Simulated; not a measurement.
# WO3 (Pmma): what size, symmetry and threads cost in G0W0, part 2 of 2

Wanted: scaling of time and memory of G0W0 for WO3 (Pmma), at one physical accuracy.

G0W0 on LDA, plane waves, PAW. Known limits of the many-body steps: not at the basis limit; no spin-orbit coupling; coarse k mesh.

So far. Step 7 (8 threads, 2×4×4 mesh): Against the run with 2×4×4 mesh, 121 empty bands, screening to 60 eV, the gap moves by +0.000 eV. Step 8 (16 atoms (1×2×1 cells), 2×2×4 mesh): The gap on the mesh goes from 0.43 eV to 1.24 eV, a correction of +0.81 eV. Between the two edge states, bare exchange in place of the xc potential would open the gap by 9.79 eV, and correlation takes back 8.97 eV.

**9. 32 atoms (1×2×2 cells), 2×2×2 mesh**

Input file input.yaml:

```yaml
crystal:
  lattice:
    - [7.720252, 0.0, 0.0]
    - [0.0, 7.71938, 0.0]
    - [0.0, 0.0, 7.733544]
  atoms:
    - { symbol: W, position: [0.75, 0.0, 0.0213110364] }
    - { symbol: W, position: [0.25, 0.0, 0.4786889636] }
    - { symbol: O, position: [0.25, 0.25, -0.0024290069] }
    - { symbol: O, position: [0.75, 0.25, 0.5024290069] }
    - { symbol: O, position: [0.75, 0.0, 0.2509295426] }
    - { symbol: O, position: [0.25, 0.0, 0.2490704574] }
    - { symbol: O, position: [0.5, 0.0, 0.0] }
    - { symbol: O, position: [0.0, 0.0, 0.0] }
    - { symbol: W, position: [0.75, 0.0, 0.5213110364] }
    - { symbol: W, position: [0.25, 0.0, 0.9786889636] }
    - { symbol: O, position: [0.25, 0.25, 0.4975709931] }
    - { symbol: O, position: [0.75, 0.25, 1.0024290069] }
    - { symbol: O, position: [0.75, 0.0, 0.7509295426] }
    - { symbol: O, position: [0.25, 0.0, 0.7490704574] }
    - { symbol: O, position: [0.5, 0.0, 0.5] }
    - { symbol: O, position: [0.0, 0.0, 0.5] }
    - { symbol: W, position: [0.75, 0.5, 0.0213110364] }
    - { symbol: W, position: [0.25, 0.5, 0.4786889636] }
    - { symbol: O, position: [0.25, 0.75, -0.0024290069] }
    - { symbol: O, position: [0.75, 0.75, 0.5024290069] }
    - { symbol: O, position: [0.75, 0.5, 0.2509295426] }
    - { symbol: O, position: [0.25, 0.5, 0.2490704574] }
    - { symbol: O, position: [0.5, 0.5, 0.0] }
    - { symbol: O, position: [0.0, 0.5, 0.0] }
    - { symbol: W, position: [0.75, 0.5, 0.5213110364] }
    - { symbol: W, position: [0.25, 0.5, 0.9786889636] }
    - { symbol: O, position: [0.25, 0.75, 0.4975709931] }
    - { symbol: O, position: [0.75, 0.75, 1.0024290069] }
    - { symbol: O, position: [0.75, 0.5, 0.7509295426] }
    - { symbol: O, position: [0.25, 0.5, 0.7490704574] }
    - { symbol: O, position: [0.5, 0.5, 0.5] }
    - { symbol: O, position: [0.0, 0.5, 0.5] }
kpoints:
  mp_grid: { grid: [2, 2, 2] }
hamiltonian:
  xc: lda
scf:
  occupations: { method: fixed }
gw:
  n_empty_bands: 484
  ecut_chi: 60.0
  qp_bands: [v1, c1]
  qp_kpoints: band_edges
  screening: { model: contour_deformation }
```

Command:

```console
$ dft run input.yaml --threads 16 --pin off --max-ram 36864MiB --backend cpu --events-out ev --progress --plain --runs-dir out
```

Numbers of over 12 decimals in the logs are rounded to 6 here.

What it wrote:

```text
[...]
Crystal: 32 atoms, lattice volume = 460.885 Å³
Basis set: ecut = 420 eV, 9045 PW (Γ)
Bands: 160, of which v1, the nominal top of the filled ones, is band 128 counted from 1 (127 counted from 0)
Symmetry: 32 space group operations
[...]
k-points: 8
[...]
3   129      7.5887   -16.8999    -3.7677   -21.8092  0.7202     8.7936     8.7303  root
[...]
6   128      4.6511   -25.7294     5.0370   -20.9057  0.6797     4.8629     4.8645  root
     6   129      7.6725   -16.7174    -3.8543   -21.7544  0.7287     8.9279     8.8551  root
     7   128      4.5560   -25.5081     4.9943   -20.7453  0.6750     4.7855     4.7875  root
     7   129      8.2984   -16.0330    -4.4502   -21.6479  0.7168     9.5391     9.4632  root
[key lines of the parts left out:]
SCF converged after 9 iterations
Free energy (F): -94372.034388 eV
Fermi energy:    5.271897 eV
```

It took 3.4 min on 16 threads of Arm Neoverse V1, shared host; peak memory 8.6 GiB; 47 min of CPU time.

Numbers from this step:

| Quantity | Value |
| --- | --- |
| bands summed | 612 |
| RPA ε∞ on this mesh (eigenvalues) | 6.202, 12.88, 14.83 |
| plane waves in the screening matrix | 461 |
| G0W0 gap on the mesh | 1.244 eV |
| k of the valence top | 0, 0, 0 |
| k of the conduction bottom | 0, 0, 0 |
| starting gap on the mesh | 0.4296 eV |
| least direct G0W0 gap on the computed points | 1.244 eV |

The gap on the mesh goes from 0.43 eV to 1.24 eV, a correction of +0.81 eV. Between the two edge states, bare exchange in place of the xc potential would open the gap by 9.79 eV, and correlation takes back 8.97 eV.

**10. 64 atoms (2×2×2 cells), 1×2×2 mesh**

Input file input.yaml:

```yaml
crystal:
  lattice:
    - [15.440504, 0.0, 0.0]
    - [0.0, 7.71938, 0.0]
    - [0.0, 0.0, 7.733544]
  atoms:
    - { symbol: W, position: [0.375, 0.0, 0.0213110364] }
    - { symbol: W, position: [0.125, 0.0, 0.4786889636] }
    - { symbol: O, position: [0.125, 0.25, -0.0024290069] }
    - { symbol: O, position: [0.375, 0.25, 0.5024290069] }
    - { symbol: O, position: [0.375, 0.0, 0.2509295426] }
    - { symbol: O, position: [0.125, 0.0, 0.2490704574] }
    - { symbol: O, position: [0.25, 0.0, 0.0] }
    - { symbol: O, position: [0.0, 0.0, 0.0] }
    - { symbol: W, position: [0.375, 0.0, 0.5213110364] }
    - { symbol: W, position: [0.125, 0.0, 0.9786889636] }
    - { symbol: O, position: [0.125, 0.25, 0.4975709931] }
    - { symbol: O, position: [0.375, 0.25, 1.0024290069] }
    - { symbol: O, position: [0.375, 0.0, 0.7509295426] }
    - { symbol: O, position: [0.125, 0.0, 0.7490704574] }
    - { symbol: O, position: [0.25, 0.0, 0.5] }
    - { symbol: O, position: [0.0, 0.0, 0.5] }
    - { symbol: W, position: [0.375, 0.5, 0.0213110364] }
    - { symbol: W, position: [0.125, 0.5, 0.4786889636] }
    - { symbol: O, position: [0.125, 0.75, -0.0024290069] }
    - { symbol: O, position: [0.375, 0.75, 0.5024290069] }
    - { symbol: O, position: [0.375, 0.5, 0.2509295426] }
    - { symbol: O, position: [0.125, 0.5, 0.2490704574] }
    - { symbol: O, position: [0.25, 0.5, 0.0] }
    - { symbol: O, position: [0.0, 0.5, 0.0] }
    - { symbol: W, position: [0.375, 0.5, 0.5213110364] }
    - { symbol: W, position: [0.125, 0.5, 0.9786889636] }
    - { symbol: O, position: [0.125, 0.75, 0.4975709931] }
    - { symbol: O, position: [0.375, 0.75, 1.0024290069] }
    - { symbol: O, position: [0.375, 0.5, 0.7509295426] }
    - { symbol: O, position: [0.125, 0.5, 0.7490704574] }
    - { symbol: O, position: [0.25, 0.5, 0.5] }
    - { symbol: O, position: [0.0, 0.5, 0.5] }
    - { symbol: W, position: [0.875, 0.0, 0.0213110364] }
    - { symbol: W, position: [0.625, 0.0, 0.4786889636] }
    - { symbol: O, position: [0.625, 0.25, -0.0024290069] }
    - { symbol: O, position: [0.875, 0.25, 0.5024290069] }
    - { symbol: O, position: [0.875, 0.0, 0.2509295426] }
    - { symbol: O, position: [0.625, 0.0, 0.2490704574] }
    - { symbol: O, position: [0.75, 0.0, 0.0] }
    - { symbol: O, position: [0.5, 0.0, 0.0] }
    - { symbol: W, position: [0.875, 0.0, 0.5213110364] }
    - { symbol: W, position: [0.625, 0.0, 0.9786889636] }
    - { symbol: O, position: [0.625, 0.25, 0.4975709931] }
    - { symbol: O, position: [0.875, 0.25, 1.0024290069] }
    - { symbol: O, position: [0.875, 0.0, 0.7509295426] }
    - { symbol: O, position: [0.625, 0.0, 0.7490704574] }
    - { symbol: O, position: [0.75, 0.0, 0.5] }
    - { symbol: O, position: [0.5, 0.0, 0.5] }
    - { symbol: W, position: [0.875, 0.5, 0.0213110364] }
    - { symbol: W, position: [0.625, 0.5, 0.4786889636] }
    - { symbol: O, position: [0.625, 0.75, -0.0024290069] }
    - { symbol: O, position: [0.875, 0.75, 0.5024290069] }
    - { symbol: O, position: [0.875, 0.5, 0.2509295426] }
    - { symbol: O, position: [0.625, 0.5, 0.2490704574] }
    - { symbol: O, position: [0.75, 0.5, 0.0] }
    - { symbol: O, position: [0.5, 0.5, 0.0] }
    - { symbol: W, position: [0.875, 0.5, 0.5213110364] }
    - { symbol: W, position: [0.625, 0.5, 0.9786889636] }
    - { symbol: O, position: [0.625, 0.75, 0.4975709931] }
    - { symbol: O, position: [0.875, 0.75, 1.0024290069] }
    - { symbol: O, position: [0.875, 0.5, 0.7509295426] }
    - { symbol: O, position: [0.625, 0.5, 0.7490704574] }
    - { symbol: O, position: [0.75, 0.5, 0.5] }
    - { symbol: O, position: [0.5, 0.5, 0.5] }
kpoints:
  mp_grid: { grid: [1, 2, 2] }
hamiltonian:
  xc: lda
scf:
  occupations: { method: fixed }
gw:
  n_empty_bands: 968
  ecut_chi: 60.0
  qp_bands: [v1, c1]
  qp_kpoints: band_edges
  screening: { model: contour_deformation }
```

What it wrote:

```text
[...]
Crystal: 64 atoms, lattice volume = 921.770 Å³
Basis set: ecut = 420 eV, 18071 PW (Γ)
Bands: 320, of which v1, the nominal top of the filled ones, is band 256 counted from 1 (255 counted from 0)
Symmetry: 64 space group operations
[...]
k-points: 4
[...]
1   256      5.2656   -26.1362     4.9855   -21.4418  0.6832     5.5541     5.5568  root
     1   257      5.7256   -15.3733    -3.9986   -20.4821  0.7551     6.8903     6.8357  root
     2   256      5.0375   -26.1735     4.9821   -21.4383  0.6859     5.2823     5.2843  root
     2   257      6.2322   -15.5849    -3.7866   -20.5204  0.7483     7.4424     7.3812  root
     3   256      4.7195   -25.5785     4.9802   -20.8390  0.6773     4.9582     4.9602  root
     3   257      7.5888   -16.8998    -3.7674   -21.8092  0.7202     8.7942     8.7307  root
[key lines of the parts left out:]
SCF converged after 10 iterations
Free energy (F): -188744.068776 eV
Fermi energy:    5.271907 eV
```

Wall time 9 min (16 threads); peak memory 21 GiB; 2.2 h of CPU time.

This step gave:

```yaml
bands_summed: 1224
rpa_eps_infinity_on_this_mesh_eigenvalues: 6.202, 12.88, 14.83
plane_waves_in_the_screening_matrix: 943
g0w0_gap_on_the_mesh: 1.245 eV
k_of_the_valence_top: 0, 0, 0
k_of_the_conduction_bottom: 0, 0, 0
starting_gap_on_the_mesh: 0.4296 eV
least_direct_g0w0_gap_on_the_computed_points: 1.245 eV
```

The gap on the mesh goes from 0.43 eV to 1.24 eV, a correction of +0.82 eV. Between the two edge states, bare exchange in place of the xc potential would open the gap by 9.79 eV, and correlation takes back 8.97 eV.

**11. The runs together**

A supercell on the folded mesh samples the same points as the primitive cell, so the gap should stay. Times are wall times on shared hardware, named with each run.

| run | mesh | irreducible k | bands | screening plane waves | threads | gap (eV) | time | CPU time | host memory (GiB) |
| --- | --- | --- | --- | --- | --- | --- | --- | --- | --- |
| 8 atoms (1×1×1 cells) | 2×4×4 | 18 | 153 | 117 | 16 | 1.245 | 13 s | 2.6 min | 1.3 |
| no symmetry | 2×4×4 | 20 | 153 | 117 | 16 | 1.245 | 23 s | 4.8 min | 2.1 |
| 1 thread | 2×4×4 | 18 | 153 | 117 | 1 | 1.245 | 2 min | 2 min | 0.46 |
| 2 threads | 2×4×4 | 18 | 153 | 117 | 2 | 1.245 | 62 s | 2 min | 0.48 |
| 4 threads | 2×4×4 | 18 | 153 | 117 | 4 | 1.245 | 32 s | 2 min | 0.60 |
| 8 threads | 2×4×4 | 18 | 153 | 117 | 8 | 1.245 | 20 s | 2.3 min | 0.85 |
| 16 atoms (1×2×1 cells) | 2×2×4 | 12 | 306 | 233 | 16 | 1.244 | 44 s | 11 min | 3.4 |
| 32 atoms (1×2×2 cells) | 2×2×2 | 8 | 612 | 461 | 16 | 1.244 | 3.4 min | 47 min | 8.6 |
| 64 atoms (2×2×2 cells) | 1×2×2 | 4 | 1224 | 943 | 16 | 1.245 | 9 min | 2.2 h | 21 |

**12. Outcome**

```yaml
8_atoms_1x1x1_cells: 13 s, gap 1.24 eV
no_symmetry: 23 s, gap 1.24 eV
1_thread: 2 min, gap 1.24 eV
2_threads: 62 s, gap 1.24 eV
4_threads: 32 s, gap 1.24 eV
8_threads: 20 s, gap 1.24 eV
16_atoms_1x2x1_cells: 44 s, gap 1.24 eV
32_atoms_1x2x2_cells: 3.4 min, gap 1.24 eV
64_atoms_2x2x2_cells: 9 min, gap 1.24 eV
```

**Reading.** From 8 to 64 atoms the gap stays within 0.000 eV, while the time grows 42-fold. Over the last step it grows as about the power 1.4 of the size; fewer k points offset part of the fourth-power cost of the screening. Without symmetry the mesh holds 20 points in place of 18, the time changes by less than twofold and the gap changes by +0.000 eV. Going from 1 to 16 threads speeds the run 9.1-fold, an efficiency of about 57 %. The host was shared, so single times are good to a factor of about two.

[Paths, hosts, dates, memory and timing lines, banners, echoed tables and standing remarks are left out of the program output.]

[Logs are printed without paths, hosts, clocks, repeated set-up lines and the standing remarks that a program may print on its own settings, such as how far it seeks lower states.]

[Runs of the session that timed out or met a known fault of the program may be left out.]

[Cells called generated may have been cut or substituted from an entry of the Crystallography Open Database or the Materials Project.]

[Hosts, paths, dates, database ids (printed as entryN), source tags and the programs' standing remarks are cut or masked in the printed files.]
